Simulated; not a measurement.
**Charge state −2 of O_i (10-fold void) in LiMgVO4 (Cmcm)**

Aim: the structure, spin and electronic states of O_i (10-fold void) in LiMgVO4 (Cmcm) with charge −2. The model is a cell of 56 host atoms with 1 O put in.

Main program and level: unnamed code; plane-wave PAW DFT, PBEsol; relaxation and single points of a defect supercell at fixed charge in a uniform background.

## 1. The starting structure

The cell holds 57 atoms: 8 Li, 8 Mg, 8 V and 33 O. Cell: a = 10.594 Å, b = 8.385 Å, c = 10.248 Å, α = 68.5°, β = 47.4°, γ = 64.1°. It derives from LiMgVO4 (space group Cmcm). Nearest the centre at fractional (0.512, 0.488, 0.488): O57 at 0.00 Å, V18 at 2.00 Å, V23 at 2.00 Å, O31 at 2.00 Å, O45 at 2.00 Å, Li2 at 2.09 Å, Li7 at 2.09 Å, O52 at 2.18 Å. The cell carries charge −2.

Screening for the image-charge correction: ε∞ = (3.63, 3.69, 3.60), ε0 = (12.15, 8.58, 7.38), from a response run on this crystal (DFPT, PBEsol) at that run's own cell.

The cell's shortest repeat is 8.4 Å.

Spin is on, and the cell's moment is fixed at 2 μB.

## 2. Geometry, PBEsol

Random displacements of about 0.05 Å break the site symmetry at the start, so that the relaxation can reach a distorted minimum if there is one. Forces are taken at one point at (¼, ¼, ¼). The cell holds 2 electrons more than the neutral one, with a uniform background that keeps it neutral on the whole. The moment is locked at 2 μB to get this spin state; other moments, where tried, are runs of their own.

qm2_M2.relax/input.yaml reads:

```yaml
crystal:
  lattice:
    - [0.0, 8.5717248, 6.22503206]
    - [5.61714234, 0.0, 6.22503206]
    - [5.61714234, 8.5717248, 0.0]
  atoms:
    - { symbol: Li, position: [0.4561773, 0.2938227, 0.2061773] }
    - { symbol: Li, position: [0.4561773, 0.2938227, 0.7061773] }
    - { symbol: Li, position: [0.9561773, 0.7938227, 0.2061773] }
    - { symbol: Li, position: [0.9561773, 0.7938227, 0.7061773] }
    - { symbol: Li, position: [0.0438227, 0.2061773, 0.2938227] }
    - { symbol: Li, position: [0.0438227, 0.2061773, 0.7938227] }
    - { symbol: Li, position: [0.5438227, 0.7061773, 0.2938227] }
    - { symbol: Li, position: [0.5438227, 0.7061773, 0.7938227] }
    - { symbol: Mg, position: [0.0, 0.5, 0.0] }
    - { symbol: Mg, position: [0.0, 0.5, 0.5] }
    - { symbol: Mg, position: [0.5, 0.0, 0.0] }
    - { symbol: Mg, position: [0.5, 0.0, 0.5] }
    - { symbol: Mg, position: [0.25, 0.75, 0.25] }
    - { symbol: Mg, position: [0.25, 0.75, 0.75] }
    - { symbol: Mg, position: [0.75, 0.25, 0.25] }
    - { symbol: Mg, position: [0.75, 0.25, 0.75] }
    - { symbol: V, position: [0.30234376, 0.44765624, 0.05234376] }
    - { symbol: V, position: [0.30234376, 0.44765624, 0.55234376] }
    - { symbol: V, position: [0.80234376, 0.94765624, 0.05234376] }
    - { symbol: V, position: [0.80234376, 0.94765624, 0.55234376] }
    - { symbol: V, position: [0.19765624, 0.05234376, 0.44765624] }
    - { symbol: V, position: [0.19765624, 0.05234376, 0.94765624] }
    - { symbol: V, position: [0.69765624, 0.55234376, 0.44765624] }
    - { symbol: V, position: [0.69765624, 0.55234376, 0.94765624] }
    - { symbol: O, position: [0.35567399, 0.61446977, 0.38553023] }
    - { symbol: O, position: [0.35567399, 0.61446977, 0.88553023] }
    - { symbol: O, position: [0.85567399, 0.11446977, 0.38553023] }
    - { symbol: O, position: [0.85567399, 0.11446977, 0.88553023] }
    - { symbol: O, position: [0.25754378, 0.99245622, 0.26235582] }
    - { symbol: O, position: [0.25754378, 0.99245622, 0.76235582] }
    - { symbol: O, position: [0.75754378, 0.49245622, 0.26235582] }
    - { symbol: O, position: [0.75754378, 0.49245622, 0.76235582] }
    - { symbol: O, position: [0.24245622, 0.50754378, 0.23764418] }
    - { symbol: O, position: [0.24245622, 0.50754378, 0.73764418] }
    - { symbol: O, position: [0.74245622, 0.00754378, 0.23764418] }
    - { symbol: O, position: [0.74245622, 0.00754378, 0.73764418] }
    - { symbol: O, position: [0.36446977, 0.10567399, 0.39432601] }
    - { symbol: O, position: [0.36446977, 0.10567399, 0.89432601] }
    - { symbol: O, position: [0.86446977, 0.60567399, 0.39432601] }
    - { symbol: O, position: [0.86446977, 0.60567399, 0.89432601] }
    - { symbol: O, position: [0.14432601, 0.88553023, 0.11446977] }
    - { symbol: O, position: [0.14432601, 0.88553023, 0.61446977] }
    - { symbol: O, position: [0.64432601, 0.38553023, 0.11446977] }
    - { symbol: O, position: [0.64432601, 0.38553023, 0.61446977] }
    - { symbol: O, position: [0.48764418, 0.26235582, 0.49245622] }
    - { symbol: O, position: [0.48764418, 0.26235582, 0.99245622] }
    - { symbol: O, position: [0.98764418, 0.76235582, 0.49245622] }
    - { symbol: O, position: [0.98764418, 0.76235582, 0.99245622] }
    - { symbol: O, position: [0.01235582, 0.23764418, 0.00754378] }
    - { symbol: O, position: [0.01235582, 0.23764418, 0.50754378] }
    - { symbol: O, position: [0.51235582, 0.73764418, 0.00754378] }
    - { symbol: O, position: [0.51235582, 0.73764418, 0.50754378] }
    - { symbol: O, position: [0.13553023, 0.39432601, 0.10567399] }
    - { symbol: O, position: [0.13553023, 0.39432601, 0.60567399] }
    - { symbol: O, position: [0.63553023, 0.89432601, 0.10567399] }
    - { symbol: O, position: [0.63553023, 0.89432601, 0.60567399] }
    - { symbol: O, position: [0.512065, 0.487935, 0.487935] }
  host:
    repeats: [1, 1, 1]
    atoms:
      - { symbol: Li, position: [0.4561773, 0.2938227, 0.2061773] }
      - { symbol: Li, position: [0.4561773, 0.2938227, 0.7061773] }
      # ... 54 more atoms of the perfect host
total_charge: -2
basis:
  ecutwfc: 420
  xc_grid: 2
hamiltonian:
  xc: pbesol
kpoints:
  mp_grid: { grid: [1, 1, 1], shift: [0.25, 0.25, 0.25] }
magnetization:
  spin_polarized: true
  initial_magnetization: 2
  spin_locking: { lock_magnetization: hard }
scf:
  occupations: { method: fixed }
  max_iter: 100
output:
  forces: true
  charged_corrections:
    epsilon: [3.63, 3.69, 3.6]
    static_epsilon: [12.15, 8.58, 7.38]
    defect_position: [0.512065, 0.487935, 0.487935]
relax:
  f_tol: 0.02
  max_steps: 80
  random_displacement: { amplitude: 0.05, seed: 6792 }
checkpoint:
  write: "../qm2_M2.relax.run"
  compress: false
  write_wavefunctions: true
  write_every: 100000
```

On the command line:

```
$ dft run input.yaml --threads 4 --pin off --max-ram 7536MiB --backend cpu --events-out ev --progress --plain --runs-dir out
```

Numbers of over 12 decimals in the logs are rounded to 6 here.

The log of the run:

```text
[... repeated set-up lines and file paths are left out, and long positions are rounded to six places ...]
Engine: dft, aarch64-unknown-linux-gnu
Pseudopotentials: kind: paw
Pseudopotential: Li, paw, valence charge 3, recommended cutoff 420 eV (normal), Li.paw
Pseudopotential: Mg, paw, valence charge 10, recommended cutoff 420 eV (normal), Mg.paw
Pseudopotential: V, paw, valence charge 13, recommended cutoff 420 eV (normal), V.paw
Pseudopotential: O, paw, valence charge 6, recommended cutoff 420 eV (normal), O.paw
Functional definition: PBEsol
  exchange = pbesol_x
  correlation = pbesol_c
Crystal: 57 atoms, lattice volume = 599.453 Å³
Basis set: ecut = 420 eV, 11639 PW (Γ), exchange–correlation on 144×120×144 points (8 copies of the dense FFT grid, shifted against one another)
Bands: 262, of which v1, the nominal top of the filled ones, is band 204 counted from 1 (203 counted from 0)
Symmetry: 1 space group operations
k-points: 1
Non-local potential: Li, projectors of the file, l = 0: 3, l = 1: 2, l = 2: 1
Non-local potential: Mg, projectors of the file, l = 0: 3, l = 1: 2, l = 2: 1
Non-local potential: V, projectors of the file, l = 0: 3, l = 1: 2, l = 2: 3, l = 3: 1
Non-local potential: O, projectors of the file, l = 0: 2, l = 1: 2, l = 2: 1
PAW form: soft (Blöchl's): semilocal exchange-correlation on the pseudo side does not see the compensation charge
PAW frozen core: Mg, regenerated for the run's functional, and the local potential with it (the file was generated under x = pbe(κ = 0.804, μ = 0.219515), c = pbe(β = 0.066725))
PAW frozen core: V, regenerated for the run's functional, and the local potential with it (the file was generated under x = pbe(κ = 0.804, μ = 0.219515), c = pbe(β = 0.066725))
PAW frozen core: O, regenerated for the run's functional, and the local potential with it (the file was generated under x = pbe(κ = 0.804, μ = 0.219515), c = pbe(β = 0.066725))
PAW one-centre angular grid: Li, 110 points (default); XC on 64 Gauss nodes
PAW one-centre angular grid: Mg, 110 points (default); XC on 64 Gauss nodes
PAW one-centre angular grid: V, 590 points (default); XC on 64 Gauss nodes
PAW one-centre angular grid: O, 110 points (default); XC on 64 Gauss nodes
Initial density: superposition of atomic densities (chi_scale 0.1, normalization cell, long waves kept (reshape's long-wave potential 0.23 eV rms))
Starting moments: Σ|m| = 2 μB on 57 of 57 sites
Initial wavefunctions: pseudopotential atomic-orbital guess
Functional: x = pbesol(κ = 0.804, μ = 0.123457), c = pbesol(β = 0.046)
SCF iter   1: F=—  HF=-58553.664291 eV  |F-HF|=—  |Δ(HF+E_count)|=         —  Δρ=5.19e-2 (↑5.19e-2 ↓4.82e-2)  dr2=8.47e1  dr2_m=3.89e-1  M=2.000 μB ∫|m|=2.030 μB  β_m=0.30  ethr=3.10e-3  ⟨swp⟩=4.0  Hψ=1632  notcnv=0  defer=92
preconditioner: auto → Resta (q_TF=auto, 2.559 Å⁻¹)  ε∞=5.6  [insulator: Δε(μ)=0.043 eV  Ē_g=11.458 eV  n_scr=174 (ndim 8)  ℏωp=24.6 eV  f_vac=0.000  ε∞_Penn≈5.6]
spin=Collinear: Resta preconditioning applied to the charge; magnetization (m = ρ↑ − ρ↓) channel mixes plain (no charge-response kernel on spin).
SCF iter   2: F=—  HF=-58551.174447 eV  |F-HF|=—  |Δ(HF+E_count)|=    2.49e0  Δρ=4.18e-2 (↑4.18e-2 ↓3.19e-2)  dr2=3.09e1  dr2_m=1.06e0  M=2.000 μB ∫|m|=2.074 μB  β_m=0.27  ethr=3.10e-3  ⟨swp⟩=3.0  Hψ=942  notcnv=0  defer=107
SCF iter   3: F=—  HF=-58548.487649 eV  |F-HF|=—  |Δ(HF+E_count)|=    2.69e0  Δρ=2.54e-2 (↑2.54e-2 ↓2.19e-2)  dr2=1.01e1  dr2_m=5.63e-1  M=2.000 μB ∫|m|=2.061 μB  β_m=0.45  ethr=3.10e-3  ⟨swp⟩=2.0  Hψ=844  notcnv=0  defer=97
SCF iter   4: F=—  HF=-58547.746194 eV  |F-HF|=—  |Δ(HF+E_count)|=   7.41e-1  Δρ=2.21e-2 (↑2.21e-2 ↓1.63e-2)  dr2=7.96e0  dr2_m=4.71e-1  M=2.000 μB ∫|m|=2.116 μB  β_m=0.49  ethr=2.47e-3  ⟨swp⟩=2.0  Hψ=874  notcnv=0  defer=101
SCF iter   5: F=—  HF=-58548.238329 eV  |F-HF|=—  |Δ(HF+E_count)|=   4.92e-1  Δρ=1.83e-2 (↑1.83e-2 ↓1.50e-2)  dr2=7.59e0  dr2_m=1.42e-1  M=2.000 μB ∫|m|=2.154 μB  β_m=0.39  ethr=1.95e-3  ⟨swp⟩=2.0  Hψ=842  notcnv=0  defer=93
SCF iter   6: F=—  HF=-58547.501390 eV  |F-HF|=—  |Δ(HF+E_count)|=   7.37e-1  Δρ=1.09e-2 (↑1.09e-2 ↓6.07e-3)  dr2=1.98e0  dr2_m=1.09e-1  M=2.000 μB ∫|m|=2.221 μB  β_m=0.41  ethr=1.86e-3  ⟨swp⟩=2.0  Hψ=878  notcnv=0  defer=94
SCF iter   7: F=—  HF=-58547.445387 eV  |F-HF|=—  |Δ(HF+E_count)|=   5.60e-2  Δρ=1.15e-2 (↑1.15e-2 ↓3.78e-3)  dr2=1.66e0  dr2_m=1.50e-1  M=2.000 μB ∫|m|=2.247 μB  β_m=0.34  ethr=4.85e-4  ⟨swp⟩=2.5  Hψ=828  notcnv=0  defer=100
SCF iter   8: F=—  HF=-58547.416988 eV  |F-HF|=—  |Δ(HF+E_count)|=   2.84e-2  Δρ=8.82e-3 (↑8.82e-3 ↓2.52e-3)  dr2=8.98e-1  dr2_m=9.08e-2  M=2.000 μB ∫|m|=2.252 μB  β_m=0.28  ethr=4.08e-4  ⟨swp⟩=2.0  Hψ=510  notcnv=0  defer=99
SCF iter   9: F=—  HF=-58547.383392 eV  |F-HF|=—  |Δ(HF+E_count)|=   3.36e-2  Δρ=4.50e-3 (↑4.50e-3 ↓1.59e-3)  dr2=2.22e-1  dr2_m=2.64e-2  M=2.000 μB ∫|m|=2.224 μB  β_m=0.35  ethr=2.20e-4  ⟨swp⟩=2.0  Hψ=440  notcnv=0  defer=110
SCF iter  10: F=—  HF=-58547.383076 eV  |F-HF|=—  |Δ(HF+E_count)|=   3.16e-4  Δρ=3.85e-3 (↑3.85e-3 ↓1.33e-3)  dr2=1.94e-1  dr2_m=1.44e-2  M=2.000 μB ∫|m|=2.228 μB  β_m=0.32  ethr=5.43e-5  ⟨swp⟩=2.5  Hψ=639  notcnv=0  defer=112
SCF iter  11: F=—  HF=-58547.380320 eV  |F-HF|=—  |Δ(HF+E_count)|=   2.76e-3  Δρ=2.19e-3 (↑2.19e-3 ↓8.15e-4)  dr2=5.19e-2  dr2_m=6.75e-3  M=2.000 μB ∫|m|=2.231 μB  β_m=0.37  ethr=4.75e-5  ⟨swp⟩=2.0  Hψ=552  notcnv=0  defer=112
SCF iter  12: F=—  HF=-58547.384503 eV  |F-HF|=—  |Δ(HF+E_count)|=   4.18e-3  Δρ=2.14e-3 (↑2.14e-3 ↓6.78e-4)  dr2=6.05e-2  dr2_m=4.45e-3  M=2.000 μB ∫|m|=2.236 μB  β_m=0.28  ethr=1.27e-5  ⟨swp⟩=2.5  Hψ=625  notcnv=0  defer=112
SCF iter  13: F=—  HF=-58547.383289 eV  |F-HF|=—  |Δ(HF+E_count)|=   1.21e-3  Δρ=7.16e-4 (↑7.16e-4 ↓3.07e-4)  dr2=6.50e-3  dr2_m=6.00e-4  M=2.000 μB ∫|m|=2.240 μB  β_m=0.29  ethr=1.27e-5  ⟨swp⟩=2.5  Hψ=510  notcnv=0  defer=112
SCF iter  14: F=—  HF=-58547.384169 eV  |F-HF|=—  |Δ(HF+E_count)|=   8.80e-4  Δρ=5.57e-4 (↑5.57e-4 ↓2.15e-4)  dr2=3.43e-3  dr2_m=4.49e-4  M=2.000 μB ∫|m|=2.242 μB  β_m=0.29  ethr=1.59e-6  ⟨swp⟩=1.5  Hψ=562  notcnv=0  defer=110
SCF iter  15: F=—  HF=-58547.384270 eV  |F-HF|=—  |Δ(HF+E_count)|=   1.01e-4  Δρ=1.84e-4 (↑1.84e-4 ↓1.19e-4)  dr2=4.53e-4  dr2_m=4.31e-5  M=2.000 μB ∫|m|=2.244 μB  β_m=0.33  ethr=8.42e-7  ⟨swp⟩=1.5  Hψ=430  notcnv=0  defer=111
SCF iter  16: F=—  HF=-58547.384321 eV  |F-HF|=—  |Δ(HF+E_count)|=   5.08e-5  Δρ=2.87e-4 (↑2.87e-4 ↓8.46e-5)  dr2=8.18e-4  dr2_m=1.03e-4  M=2.000 μB ∫|m|=2.245 μB  β_m=0.29  ethr=1.11e-7  ⟨swp⟩=2.0  Hψ=624  notcnv=0  defer=112
[...]
SCF iter   4: F=—  HF=-58551.342725 eV  |F-HF|=—  |Δ(HF+E_count)|=   1.08e-4  Δρ=2.73e-4 (↑2.73e-4 ↓1.79e-4)  dr2=9.35e-4  dr2_m=1.32e-4  M=2.000 μB ∫|m|=2.239 μB  β_m=0.19  ethr=3.26e-7  ⟨swp⟩=1.5  Hψ=433  notcnv=0  defer=96
SCF iter   5: F=—  HF=-58551.342727 eV  |F-HF|=—  |Δ(HF+E_count)|=   1.67e-6  Δρ=6.35e-5 (↑4.89e-5 ↓6.35e-5)  dr2=2.59e-5  dr2_m=9.68e-6  M=2.000 μB ∫|m|=2.239 μB  β_m=0.25  ethr=2.29e-7  ⟨swp⟩=1.5  Hψ=511  notcnv=0  defer=92
SCF iter   6: F=—  HF=-58551.343598 eV  |F-HF|=—  |Δ(HF+E_count)|=   8.71e-4  Δρ=3.65e-5 (↑3.65e-5 ↓2.25e-5)  dr2=1.87e-5  dr2_m=1.62e-6  M=2.000 μB ∫|m|=2.239 μB  β_m=0.22  ethr=6.34e-9  ⟨swp⟩=2.0  Hψ=696  notcnv=0  defer=92
SCF iter   7: F=—  HF=-58551.343597 eV  |F-HF|=—  |Δ(HF+E_count)|=   4.23e-7  Δρ=1.79e-5 (↑1.41e-5 ↓1.79e-5)  dr2=3.04e-6  dr2_m=3.62e-7  M=2.000 μB ∫|m|=2.238 μB  β_m=0.40  ethr=4.58e-9  ⟨swp⟩=1.0  Hψ=432  notcnv=0  defer=92
SCF iter   8: F=—  HF=-58551.343598 eV  |F-HF|=—  |Δ(HF+E_count)|=   2.53e-7  Δρ=1.32e-5 (↑1.32e-5 ↓1.00e-5)  dr2=2.93e-6  dr2_m=1.84e-7  M=2.000 μB ∫|m|=2.238 μB  β_m=0.38  ethr=7.44e-10  ⟨swp⟩=2.0  Hψ=664  notcnv=0  defer=92
SCF iter   9: F=—  HF=-58551.343598 eV  |F-HF|=—  |Δ(HF+E_count)|=   1.85e-8  Δρ=8.55e-6 (↑8.55e-6 ↓4.61e-6)  dr2=1.17e-6  dr2_m=7.31e-8  M=2.000 μB ∫|m|=2.238 μB  β_m=0.32  ethr=7.19e-10  ⟨swp⟩=2.0  Hψ=631  notcnv=0  defer=92
SCF iter  10: F=—  HF=-58551.343598 eV  |F-HF|=—  |Δ(HF+E_count)|=  2.98e-10  Δρ=5.86e-6 (↑5.86e-6 ↓2.58e-6)  dr2=4.43e-7  dr2_m=3.92e-8  M=2.000 μB ∫|m|=2.238 μB  β_m=0.28  ethr=2.88e-10  ⟨swp⟩=2.0  Hψ=495  notcnv=0  defer=92
iter 11 did not close the SCF: its close was put off for a magnetic moment that had not settled (scf_convergence_deferred on its scf_iter line)
SCF iter  11: F=-58551.343598 eV  HF=-58551.343598 eV  |F-HF|=1.24e-9  |Δ(HF+E_count)|=   8.51e-9  Δρ=2.24e-6 (↑2.24e-6 ↓1.96e-6)  dr2=6.96e-8  dr2_m=7.19e-9  M=2.000 μB ∫|m|=2.238 μB  β_m=0.45  ethr=2.45e-11  ⟨swp⟩=2.0  Hψ=1262  notcnv=0
SCF iter  12: F=—  HF=-58551.343598 eV  |F-HF|=—  |Δ(HF+E_count)|=   2.33e-8  Δρ=4.10e-6 (↑4.10e-6 ↓1.31e-6)  dr2=2.24e-7  dr2_m=1.63e-8  M=2.000 μB ∫|m|=2.238 μB  β_m=0.35  ethr=1.71e-11  ⟨swp⟩=2.0  Hψ=727  notcnv=0  defer=93  recentre
SCF iter  13: F=—  HF=-58551.343598 eV  |F-HF|=—  |Δ(HF+E_count)|=   5.13e-9  Δρ=3.17e-6 (↑3.17e-6 ↓1.03e-6)  dr2=1.20e-7  dr2_m=1.18e-8  M=2.000 μB ∫|m|=2.238 μB  β_m=0.27  ethr=1.71e-11  ⟨swp⟩=2.0  Hψ=728  notcnv=0  defer=93
SCF iter  14: F=-58551.343598 eV  HF=-58551.343598 eV  |F-HF|=2.58e-9  |Δ(HF+E_count)|=  2.69e-10  Δρ=7.16e-7 (↑6.51e-7 ↓7.16e-7)  dr2=7.24e-9  dr2_m=9.35e-10  M=2.000 μB ∫|m|=2.238 μB  ethr=1.71e-11  ⟨swp⟩=2.5  Hψ=1040  notcnv=0
SCF 38 converged in 14 iterations: F = -58551.343598 eV  dr2 = 7.24e-9
relax step  38: F+E_penalty+E_count = -58551.34359769 eV  Δ(F+E_penalty+E_count) = -1.471e-4 eV  max|allowed force component| = 1.118e-2 eV/Å  Δτ_max = 0.0058 Å  (14 SCF iters, accepted)
NSCF: frozen V_eff on 1 k-points
the band table was solved once a step of the walk had ended and its energy, with any forces and stress, was formed, with the checks that follow a solve (2128 applications of the Hamiltonian). They found nothing against the state; [...]
SCF converged after 14 iterations
Stability checked in part: among states of this total moment the steps that led to this state did not find it unstable. No probe was made; neither looks for a lower state of another moment (fixed_total_moment; see scf.lower_state_search)
Magnetization: 2.0000 μB (205.0000 up, 203.0000 down)
Absolute magnetization: 2.2470 μB (∫|ρ↑−ρ↓|, with the PAW one-centre terms)
Spin contamination: 0.0077 ħ² per cell (⟨S²⟩ above its minimum at these occupations)
Per-site moments (μB) at R_I (Å): [(0.000789009, 0.793173), (0.000404584, 0.800127), (0.000331571, 0.787621), [... 54 left out ...]
Free energy (F): -58551.343598 eV
Harris-Foulkes:  -58551.343598 eV  (|F-HF|=2.58e-9)
Internal energy: -58551.343598 eV  (E = F + TS)
E sigma→0 (E₀):  -58551.343598 eV
Fermi energy:    8.406399 (↑ 8.895168, ↓ 5.969631) eV
--- Per-component energies (eV) ---
  E_band       = -5747.569255
  E_kinetic    = 9302.128111
  E_local      = -36276.665818  (includes V_loc(G=0)·N_el)
  E_nonlocal   = 1712.654806
  E_hartree    = 13698.849047
  E_xc         = -3783.548784
  E_vxc        = -4849.793415  (∫ρ·V_xc dr)
  E_paw        = -16108.136508  (= ΣΔE_a)
  E_vpaw       = -3033.673858  (= ΣTr[D̂ρ^β])
  E_aug_tail   = 0.083526  (compensation charges beyond the density's cutoff)
  E_ewald      = -27099.540809
  E_core_change = 2.832832  (= ΣΔE_core)
  E_smearing   = -0.000000  (= −TS)
  E_closure    = -0.000000  (closes the sum)
  E_deformation_potential = -31.684015  (in the stress; not in F)
  Σ components = -58551.343598   (vs F -58551.343598, Δ=0.00e0)
--- Forces (eV/Å), atoms counted from 1 ---
  atom   1  Li    -0.00150979    -0.00082551    -0.00086578
  atom   2  Li    -0.00031121    -0.00034361     0.00078880
  [... 4 atoms left out ...]
  atom   7  Li     0.00009092     0.00222185     0.00037533
  [... 10 atoms left out ...]
  atom  18  V     -0.00257877     0.00184885    -0.00497733
  [... 4 atoms left out ...]
  atom  23  V     -0.00205221    -0.00270918    -0.00166829
  [... 1 atom left out ...]
  atom  25  O      0.00486163    -0.00007287     0.00079773
  [... 5 atoms left out ...]
  atom  31  O      0.00115934    -0.00067312     0.00046757
  [... 2 atoms left out ...]
  atom  34  O     -0.00065039    -0.00226185    -0.00009098
  [... 10 atoms left out ...]
  atom  45  O      0.00079357    -0.00025450    -0.00010913
  [... 6 atoms left out ...]
  atom  52  O     -0.00063754     0.00053361     0.00385273
  [... 4 atoms left out ...]
  atom  57  O      0.00285064     0.00209401    -0.00201150
  max |Σ_I F_I| component: 1.21e-5 eV/Å
--- Charged-cell corrections in eV (Makov–Payne, q = -2.000 e, ε = [12.150, 8.580, 7.380]) ---
  F (periodic)     = -58551.343598  (uncorrected; the corrections below are reported, never added to it)
  E_corr1          = +1.066977  (monopole, q²α_M/2ε̄L, of the cell on which ε is isotropic)
  F Makov-Payne    = -58550.276620  (F + E_corr1; no measured alignment; for a localised charge, not one spread in a band: unchecked)
  no potential alignment in this run, which stands beside a crystal: run the host's input off dft write-host-input, and read the two finished runs by dft place-levels (neither reads a slab, a wire or a sheet, whose cell leaves a vacuum)
--- Band table (eV) ---
  k-point 0 ↑: bands = ["-66.7499", "-66.6474", "-66.6095", "-66.6019", [... 254 left out ...] "15.6246", "15.8635", "16.0617", "16.1518"]
  k-point 0 ↓: bands = ["-66.7495", "-66.6481", "-66.6091", "-66.6015", [... 254 left out ...] "15.6483", "15.8810", "16.0837", "16.1718"]
--- Relaxed structure (38 steps of the walk, 33 accepted, 0 SCFs on fresh bases) ---
  F+E_penalty+E_count = -58551.34359769 eV   max|allowed force component| = 1.118e-2 eV/Å
  atoms:
    - { symbol: Li, position: [0.451349, 0.296475, 0.211763] }
    - { symbol: Li, position: [0.450000, 0.298999, 0.707244] }
    [... 4 atoms left out ...]
    - { symbol: Li, position: [0.563278, 0.671769, 0.259084] }
    [... 10 atoms left out ...]
    - { symbol: V, position: [0.298945, 0.451780, 0.552729] }
    [... 4 atoms left out ...]
    - { symbol: V, position: [0.690728, 0.544106, 0.451594] }
    [... 1 atom left out ...]
    - { symbol: O, position: [0.342810, 0.610345, 0.378664] }
    [... 5 atoms left out ...]
    - { symbol: O, position: [0.771833, 0.480171, 0.252273] }
    [... 2 atoms left out ...]
    - { symbol: O, position: [0.222299, 0.499055, 0.753324] }
    [... 10 atoms left out ...]
    - { symbol: O, position: [0.489470, 0.267873, 0.490669] }
    [... 6 atoms left out ...]
    - { symbol: O, position: [0.552666, 0.753120, 0.556571] }
    [... 4 atoms left out ...]
    - { symbol: O, position: [0.470017, 0.642369, 0.495112] }
```

Run time: 12 min. Hardware: 4 threads of Arm Neoverse V2, shared host; peak memory 2 GiB; 49 min of CPU time.

(Continued in part 2 of 2.)

[Logs are printed without paths, hosts, clocks, repeated set-up lines and the standing remarks that a program may print on its own settings, such as how far it seeks lower states.]

[Hosts, paths, dates, database ids (printed as entryN), source tags and the programs' standing remarks are cut or masked in the printed files.]

[A defect's name tells the site on which it was built; relaxed atoms can leave that site.]

[For some hosts the program warned that the k-mesh of the response run may be too coarse for force constants and the static dielectric constant; such warnings are not shown here.]
